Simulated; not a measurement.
# CdHClO sheet: optical absorption, part 2 of 2

A sheet has no bulk dielectric constant, so the results for CdHClO are given per area.

DFT, PBE, plane-wave PAW, default files, scalar-relativistic, independent-particle optical response without local fields.

So far: The structure; Relaxation.

**3. Ground state and bands**

The self-consistent density comes first; it also tells whether there is a gap, which decides the occupations and the need for a Drude term.

This step: DFT, PBE, plane-wave PAW, default files, scalar-relativistic, ground state.

Contents of input.yaml:

```yaml
crystal:
  lattice:
    - [3.723486505, 0.0, 0.0]
    - [1.8617432525, 3.224633904, 0.0]
    - [0.0, 0.0, 30.6892188704]
  atoms:
    - { symbol: Cd, position: [0.0, 0.0, 0.3104816964] }
    - { symbol: Cl, position: [0.3333333333, 0.3333333333, 0.2610370799] }
    - { symbol: O, position: [0.6666666667, 0.6666666667, 0.3443262109] }
    - { symbol: H, position: [0.6666666667, 0.6666666667, 0.3759549767] }
  periodic: [true, true, false]
kpoints:
  mp_grid: { grid: [8, 8, 1] }
  band_path:
    path:
      - [0.0, 0.0, 0.0]
      - [0.0, -0.5, 0.0]
      - [0.33333333, -0.33333333, 0.0]
      - [0.0, 0.0, 0.0]
    npoints: 20
scf:
  occupations: { method: fermi_dirac, width: 0.05 }
  n_extra_bands: 8
hamiltonian:
  xc: pbe
  pseudopotentials: { kind: paw }
output:
  forces: true
  stress: true
  populations: true
  write_bands: true
```

The run is started by

```
$ dft run input.yaml --threads 4 --pin off --max-ram 8192MiB --backend cpu --events-out ev --progress --plain --runs-dir out
```

Numbers of over 12 decimals in the logs are rounded to 6 here.

The program printed:

```text
[...]
Crystal: 4 atoms, lattice volume = 368.482 Å³
Basis set: ecut = 420 eV, 7243 PW (Γ), exchange–correlation on 50×50×432 points (8 copies of the dense FFT grid, shifted against one another)
Bands: 25, of which v1, the nominal top of the filled ones, is band 17 counted from 1 (16 counted from 0)
Symmetry: 6 space group operations
[...]
k-points: 10 of 64 (time reversal used)
[...]
SCF iter   1: F=—  HF=-9918.905783 eV  |F-HF|=—  |Δ(HF+E_count)|=         —  Δρ=1.15e-3  dr2=6.42e-3  ethr=1.77e-3  ⟨swp⟩=10.7  Hψ=1711  notcnv=0  defer=11
[...]
SCF iter   8: F=-9918.906415 eV  HF=-9918.906415 eV  |F-HF|=3.12e-9  |Δ(HF+E_count)|=   1.04e-8  Δρ=2.32e-6  dr2=2.14e-8  ethr=2.94e-10  ⟨swp⟩=18.5  Hψ=1624  notcnv=0
SCF 1 converged in 8 iterations: F = -9918.906415 eV  dr2 = 2.14e-8
[...]
NSCF: frozen V_eff on 61 k-points
SCF converged after 8 iterations
Free energy (F): -9918.906415 eV
[...]
Internal energy: -9918.906415 eV  (E = F + TS)
E sigma→0 (E₀):  -9918.906415 eV
Fermi energy:    -4.849439 eV
[...]
--- Forces (eV/Å), atoms counted from 1 ---
  atom   1  Cd    -0.00000000    -0.00000000     0.00047584
  atom   2  Cl     0.00000000    -0.00000000    -0.00137925
  atom   3  O      0.00000000     0.00000000     0.00457877
  atom   4  H      0.00000000     0.00000000    -0.00360910
  max |Σ_I F_I| component: 6.62e-5 eV/Å
--- 2D stress c σ (N/m, compression-positive) ---
        0.006003       0.000000       0.000000
       -0.000000       0.006003       0.000000
        0.000000       0.000000       0.000000
  P = ½ c Tr σ = 0.0060 N/m
--- Band table (eV; the first three rows and the last of 10) ---
  k-point 0: bands = [... 13 lower, -7.0783, -7.0783, -6.1778, -6.1778, -3.6150 (-3.6150°), -1.9051 (-1.9197°), -1.2709, -0.3293, ... 4 higher]
  k-point 1: bands = [... 13 lower, -7.3011, -7.1650, -6.5240, -6.2164, -3.2321 (-3.2321°), -1.6553 (-1.6725°), -1.0411, -0.0537, ... 4 higher]
  k-point 2: bands = [... 13 lower, -7.6051, -7.4076, -7.0097, -6.2744, -2.3876 (-2.3876°), -1.0283 (-1.0379°), -0.4238, 0.5494, ... 4 higher]
  k-point 9: bands = [... 13 lower, -8.3569, -7.9558, -7.2629, -6.4437, -0.5066, 0.5793 (0.5793°), 1.4457 (1.4457°), 2.5031, ... 4 higher]
  ° read free of the cell's end (the report's vacuum.weakly_bound_levels)
--- Löwdin populations: 4 sites ---
  site symbol       q [e]
     0     Cd     18.6136
     1     Cl      7.5689
     2      O      6.9696
     3      H      0.6176
  spilling = 0.006769 (of n_electrons = 34.000000)
```

Elapsed: 7.8 s, on 4 threads of Intel Xeon Platinum 8259CL at 2.50GHz (Skylake/Cascade Lake), shared host; peak memory 0.82 GiB; 29 s of CPU time.

Numbers from this step:

* free energy: -9918.9064 eV
* Fermi energy: -4.849 eV
* gap by band count: 2.563 eV
* electrons: 34
* symmetry operations: 6
* gap on the k-mesh: 2.563 eV
* gap on the path: 2.563 eV
* least direct gap on the path: 2.563 eV

There is a gap, 2.56 eV on the path, so no carriers' term is needed.

Electronic bands along the path, in eV, zero at the Fermi level; v1 is the highest filled band, c1 the lowest empty one:

```csv
point,v4,v3,v2,v1,c1,c2,c3,c4
Γ,-2.23,-2.23,-1.33,-1.33,1.23,2.94,3.58,4.52
halfway,-2.76,-2.56,-2.16,-1.43,2.46,3.82,4.43,5.40
M,-3.58,-2.96,-1.98,-1.46,3.77,4.93,5.71,6.51
halfway,-3.50,-3.14,-2.12,-1.62,4.09,5.22,5.97,6.95
K,-3.52,-3.04,-2.58,-1.58,4.45,5.57,6.62,6.85
halfway,-3.03,-2.66,-1.91,-1.71,2.79,4.06,4.70,5.68
Γ,-2.23,-2.23,-1.33,-1.33,1.23,2.94,3.58,4.52
```

**4. Spectrum**

The spectrum is a sum over vertical transitions between filled and empty bands at the fixed density, so many empty bands are needed.

This step: DFT, PBE, plane-wave PAW, default files, scalar-relativistic, independent-particle optical response without local fields.

input.yaml, the sections that differ from step 3:

```yaml
kpoints:
  mp_grid: { grid: [8, 8, 1] }
scf:
  occupations: { method: fixed }
output:
  optics:
    e_range: [0, 15]
    de: 0.05
    sigma: 0.1
    nscf_kmesh: { grid: [15, 15, 1] }
    bands: { spectra_wanted_up_to: 15 }
# crystal, hamiltonian: as in step 3
```

The program printed:

```text
[...]
Crystal: 4 atoms, lattice volume = 368.482 Å³
Basis set: ecut = 420 eV, 7243 PW (Γ)
Bands: 21, of which v1, the nominal top of the filled ones, is band 17 counted from 1 (16 counted from 0)
Symmetry: 6 space group operations
[...]
k-points: 10 of 64 (time reversal used)
[...]
SCF iter   1: F=—  HF=-9918.906955 eV  |F-HF|=—  |Δ(HF+E_count)|=         —  Δρ=1.11e-3  dr2=6.31e-3  ethr=1.77e-3  ⟨swp⟩=6.3  Hψ=1019  notcnv=0  defer=20
[...]
SCF iter  11: F=-9918.906492 eV  HF=-9918.906492 eV  |F-HF|=4.91e-11  |Δ(HF+E_count)|=  1.27e-11  Δρ=3.01e-8  dr2=1.46e-12  ethr=1.00e-12  ⟨swp⟩=15.8  Hψ=1203  notcnv=0
SCF 1 converged in 11 iterations: F = -9918.906492 eV  dr2 = 1.46e-12
[...]
output.optics: what the bands over the 73 summed would add to eps1, eps2 and the energy-loss function is held between a lower and an upper bound (7 Lanczos steps). eps1, eps2 and their loss function (loss_summed_bands) are given on every row as the summed bands alone make them. Along an axis, on a row where the two bounds hold the loss function to about 1 % of the greater of itself and 0.5 % of |1/eps|, its cell (loss_completed) is given, with the completed eps1 and eps2 that it is formed of (a cell that is left empty reads nan in the table and null in the record). The two bounds hold it so along every axis on all 301 rows up to 15.000 eV. [rest of the remark cut]
SCF converged after 11 iterations
Free energy (F): -9918.906492 eV
[...]
Internal energy: -9918.906492 eV  (E = F + TS)
E sigma→0 (E₀):  -9918.906492 eV
Fermi energy:    -6.177791 eV
[...]
--- Band table (eV; the first three rows and the last of 10) ---
  k-point 0: bands = [... 13 lower, -7.0783, -7.0783, -6.1778, -6.1778, -3.6144 (-3.6144°), -1.9096 (-1.9263°), -1.3038, -0.3426]
  k-point 1: bands = [... 13 lower, -7.3011, -7.1649, -6.5240, -6.2164, -3.2314 (-3.2314°), -1.6604 (-1.6801°), -1.0737, -0.0694]
  k-point 2: bands = [... 13 lower, -7.6050, -7.4076, -7.0097, -6.2744, -2.3867 (-2.3867°), -1.0313 (-1.0425°), -0.4575, 0.5333]
  k-point 9: bands = [... 13 lower, -8.3569, -7.9558, -7.2629, -6.4437, -0.5065, 0.5803 (0.5803°), 1.4474, 2.4935]
  ° read free of the cell's end (the report's vacuum.weakly_bound_levels)
```

The job ended after 41 s (4 threads; peak memory 1.4 GiB; 2.6 min of CPU time).

Numbers from this step:

- static polarisability along x: 1.223 Å
- onset (0.5 % absorbance, or the direct gap if higher): 3.378 eV
- strongest absorbance peak: 11.61 eV
- peak absorbance: 10.74 %
- least direct gap on the mesh: 2.563 eV
- bands summed: 73
- spectra valid up to: 21.11 eV
- program's estimate of the k-sum error in Im epsilon: 0.06 %
- electrons in the f-sum: 12.88

The absorbance of the free sheet, E ∥ x or y has structure finer than the step of the table below, so its rows give means over 0.25 eV, whole bins alone (the curve runs from 0 to 15 eV). Peaks (eV: height): 6.750: 8.21, 7.900: 8.42, 9.600: 7.93, 11.250: 9.68, 11.600: 10.7, 14.500: 6.88.

The absorbance of the free sheet, E ∥ x or y by photon energy; means over each step:

```
photon energy (eV)  absorbance of the free sheet, E ∥ x or y (%)
              2.25                                        1.5e-5
              2.50                                        0.0105
              2.75                                        0.0773
              3.00                                         0.149
              3.25                                         0.255
              3.50                                          1.48
              3.75                                          2.07
              4.00                                          1.90
              4.25                                          1.86
              4.50                                          1.85
              4.75                                          1.81
              5.00                                          2.01
              5.25                                          2.56
              5.50                                          3.14
              5.75                                          4.61
              6.00                                          4.90
              6.25                                          5.21
              6.50                                          6.47
              6.75                                          7.87
              7.00                                          6.89
              7.25                                          7.11
              7.50                                          7.38
              7.75                                          7.89
              8.00                                          7.89
              8.25                                          6.57
              8.50                                          5.18
              8.75                                          5.08
              9.00                                          4.39
              9.25                                          4.38
              9.50                                          6.56
              9.75                                          6.90
             10.00                                          6.92
             10.25                                          6.74
             10.50                                          8.61
             10.75                                          8.90
             11.00                                          8.83
             11.25                                          9.26
             11.50                                          9.51
             11.75                                          10.4
             12.00                                          10.2
             12.25                                          7.77
             12.50                                          6.18
             12.75                                          5.47
             13.00                                          5.12
             13.25                                          5.53
             13.50                                          5.42
             13.75                                          5.47
             14.00                                          5.02
             14.25                                          5.70
             14.50                                          6.51
             14.75                                          5.07
```

The Im polarisability per area, E ∥ x or y has structure finer than the step of the table below, so its rows give means over 0.5 eV, whole bins alone (the curve runs from 0 to 15 eV). Peaks (eV: height): 3.60: 0.951, 6.70: 2.09, 7.90: 1.83, 9.60: 1.41, 10.55: 1.53, 11.60: 1.63.

Im polarisability per area, E ∥ x or y against photon energy; means over each step:

| photon energy (eV) | Im polarisability per area, E ∥ x or y (Å) |
| --- | --- |
| 2.0 | 0 |
| 2.5 | 0.0115 |
| 3.0 | 0.0773 |
| 3.5 | 0.603 |
| 4.0 | 0.769 |
| 4.5 | 0.658 |
| 5.0 | 0.660 |
| 5.5 | 0.975 |
| 6.0 | 1.36 |
| 6.5 | 1.71 |
| 7.0 | 1.72 |
| 7.5 | 1.69 |
| 8.0 | 1.66 |
| 8.5 | 1.05 |
| 9.0 | 0.822 |
| 9.5 | 1.10 |
| 10.0 | 1.13 |
| 10.5 | 1.36 |
| 11.0 | 1.41 |
| 11.5 | 1.46 |
| 12.0 | 1.44 |
| 12.5 | 0.841 |
| 13.0 | 0.667 |
| 13.5 | 0.671 |
| 14.0 | 0.622 |
| 14.5 | 0.705 |

The Re polarisability per area, E ∥ x or y by photon energy:

```csv
photon energy (eV),"Re polarisability per area, E ∥ x or y (Å)"
0.0,1.22
0.5,1.23
1.0,1.25
1.5,1.29
2.0,1.36
2.5,1.48
3.0,1.66
3.5,2.19
4.0,1.41
4.5,1.37
5.0,1.55
5.5,1.75
6.0,1.39
6.5,1.49
7.0,0.696
7.5,0.587
8.0,0.0317
8.5,0.0662
9.0,0.240
9.5,0.789
10.0,0.358
10.5,0.529
11.0,0.116
11.5,0.173
12.0,-0.485
12.5,-0.520
13.0,-0.359
13.5,-0.289
14.0,-0.268
14.5,-0.334
15.0,-0.312
```

**5. Static response with local fields**

Perturbation theory gives the static response with local fields and the functional's kernel, and it needs no empty bands.

This step: DFT, PBE, plane-wave PAW, default files, scalar-relativistic, static field response by perturbation theory with local fields.

Edit input.yaml of step 4 so:

```diff
@@ -18,8 +18,2 @@
   pseudopotentials: { kind: paw }
-output:
-  optics:
-    e_range: [0, 15]
-    de: 0.05
-    sigma: 0.1
-    nscf_kmesh: { grid: [15, 15, 1] }
-    bands: { spectra_wanted_up_to: 15 }
+dielectric: {}
```

The program printed:

```text
[...]
Crystal: 4 atoms, lattice volume = 368.482 Å³
Basis set: ecut = 420 eV, 7243 PW (Γ), exchange–correlation on 50×50×432 points (8 copies of the dense FFT grid, shifted against one another)
Bands: 21, of which v1, the nominal top of the filled ones, is band 17 counted from 1 (16 counted from 0)
Symmetry: 6 space group operations
k-points: 21 of 64 (irreducible under 2 space group operations, time reversal used)
[...]
SCF iter   1: F=—  HF=-9918.906803 eV  |F-HF|=—  |Δ(HF+E_count)|=         —  Δρ=1.11e-3  dr2=6.29e-3  ethr=1.77e-3  ⟨swp⟩=6.4  Hψ=2127  notcnv=0  defer=42
[...]
SCF iter  10: F=-9918.906415 eV  HF=-9918.906415 eV  |F-HF|=2.18e-11  |Δ(HF+E_count)|=  4.80e-10  Δρ=1.07e-7  dr2=2.88e-11  ethr=1.00e-12  ⟨swp⟩=14.3  Hψ=2912  notcnv=0
SCF 1 converged in 10 iterations: F = -9918.906415 eV  dr2 = 2.88e-11
[...]
DFPT response loops at Γ: preconditioner auto → none (the input reference at scf.mixing.eps_inf says where Resta's filter doesn't serve); β = 0.50; Broyden in place of MSR1
── the response to a field inside a basis, on 8×8×1 k-points: an SCF that follows is theirs, and a resumed run solves both again ──
Bands: 18, of which v1, the nominal top of the filled ones, is band 17 counted from 1 (16 counted from 0)
k-points: 20 of 64 (irreducible under 2 space group operations, time reversal used)
[...]
Eigensolver: Dense (20 Hₖ)
SCF iter   1: F=—  HF=-9918.901607 eV  |F-HF|=—  |Δ(HF+E_count)|=         —  Δρ=1.57e-4  dr2=1.72e-5  ethr=1.00e-1
[...]
SCF iter   5: F=-9918.901618 eV  HF=-9918.901618 eV  |F-HF|=1.06e-9  |Δ(HF+E_count)|=   4.36e-8  Δρ=3.22e-6  dr2=1.91e-8  ethr=8.53e-10
SCF 1 converged in 5 iterations: F = -9918.901618 eV  dr2 = 1.91e-8
[...]
SCF converged after 10 iterations
Free energy (F): -9918.906415 eV
[...]
Internal energy: -9918.906415 eV  (E = F + TS)
E sigma→0 (E₀):  -9918.906415 eV
Fermi energy:    -6.177831 eV
[...]
--- Band table (eV; the first three rows and the last of 21) ---
  k-point 0: bands = [... 13 lower, -7.0783, -7.0783, -6.1778, -6.1778, -3.6148 (-3.6148°), -1.9025 (-1.9172°), -1.2696, -0.3275]
  k-point 1: bands = [... 13 lower, -7.3012, -7.1650, -6.5240, -6.2164, -3.2318 (-3.2318°), -1.6527 (-1.6700°), -1.0398, -0.0516]
  k-point 2: bands = [... 13 lower, -7.6051, -7.4076, -7.0098, -6.2744, -2.3873 (-2.3873°), -1.0263 (-1.0359°), -0.4220, 0.5515]
  k-point 20: bands = [... 13 lower, -8.3372, -7.8036, -7.0680, -6.5210, -0.8823 (-0.8822°), -0.0547 (-0.0547°), 1.2168, 1.9948]
  ° read free of the cell's end (the report's vacuum.weakly_bound_levels)
--- Dielectric response (ions clamped): 3 representative field directions + reference, inside a basis on a mesh of 64 k-points (Σ response iterations 18) ---
  ε∞ (high-frequency dielectric tensor):
        1.466082     0.000000    -0.000000
        0.000000     1.466082     0.000000
       -0.000000     0.000000     1.123049
  α∞ (the layer's polarisability for a field applied outside it; Å, Gaussian; ε∞ is over the cell's 30.689 Å):
        1.138253     0.000000    -0.000000
        0.000000     1.138253     0.000000
       -0.000000     0.000000     0.300506
  Born effective charges Z* (e; rows j = field, columns β = displacement):
    site 0:
         2.58771    0.00000    0.00000
        -0.00000    2.58771    0.00000
        -0.00000   -0.00000    0.53764
    site 1:
        -1.27875   -0.00000    0.00000
        -0.00000   -1.27875    0.00000
         0.00000    0.00000   -0.22711
    site 2:
        -1.52753    0.00000    0.00000
         0.00000   -1.52753   -0.00000
         0.00000    0.00000   -0.32990
    site 3:
         0.21858    0.00000   -0.00000
        -0.00000    0.21858    0.00000
         0.00000    0.00000    0.01937
  Z* charge neutrality: 3.814e-3 e pre-enforcement
  solved inside a basis spanned on kpoints, on 8×8×1 k-points, its susceptibility summed on 12×12×1: ε∞ is read to err by 2.1e-3, Z* by 2.2e-2 e (field_mesh: kpoints solves on kpoints); Z* is corrected for what the basis lacks
```

Elapsed: 36 s, on 4 threads; peak memory 1.3 GiB; 2.2 min of CPU time.

Numbers from this step:

```
static polarisability along x : 1.138 Å
```

Polarisability per area with local fields (Å):

```
1.14 0.00 0.00
0.00 1.14 0.00
0.00 0.00 0.30
```

Diagonal elements. Born, by row:

| atom | Z*xx (e) | Z*yy (e) | Z*zz (e) |
| --- | --- | --- | --- |
| Cd1 | 2.588 | 2.588 | 0.538 |
| Cl2 | -1.279 | -1.279 | -0.227 |
| O3 | -1.528 | -1.528 | -0.33 |
| H4 | 0.219 | 0.219 | 0.019 |

The principal values of the polarisability per area with local fields are 0.30, 1.14 and 1.14 Å.

**6. What came out**

| Item | Value |
| --- | --- |
| gap on the path | 2.56 eV |
| least direct gap on the path | 2.56 eV |
| static polarisability along x | 1.22 Å |
| onset (0.5 % absorbance, or the direct gap if higher) | 3.38 eV |
| strongest absorbance peak | 11.6 eV |
| peak absorbance | 10.7 % |
| static polarisability along x (static response with local fields) | 1.14 Å |

In words: At this level (PBE, independent particles) the CdHClO sheet has a static in-plane polarisability of 1.22 Å (1.14 Å with local fields) and absorbs 0.0 % of green light at normal incidence. The gap on the path is direct, 2.56 eV. The absorbance passes 0.5 % only at 3.38 eV, 0.81 eV above the least direct gap: the lowest transitions are weak or forbidden for this polarisation, or few states take part. In the base run the highest peak of the absorbance is 10.7 % of normally incident light, at 11.61 eV (E ∥ x, up to 15 eV). With local fields and the functional's kernel the static response is 1.14 against 1.22 for independent particles (-7 %). In the base spectrum excitons and phonon-assisted transitions are missing, and so are local fields; PBE gaps are as a rule too small, which pulls the onset down and the polarisability up. In the base run ε includes the program's bounded estimate of what the bands above those summed add. In the base run the cell is 30.7 Å high, and the in-plane polarisability is (ε − 1) times that height over 4π; a run in another cell uses its own height.

[Logs are printed without paths, hosts, clocks, repeated set-up lines and the standing remarks that a program may print on its own settings, such as how far it seeks lower states.]

[Hosts, paths, dates, database ids (printed as entryN), source tags and the programs' standing remarks are cut or masked in the printed files.]
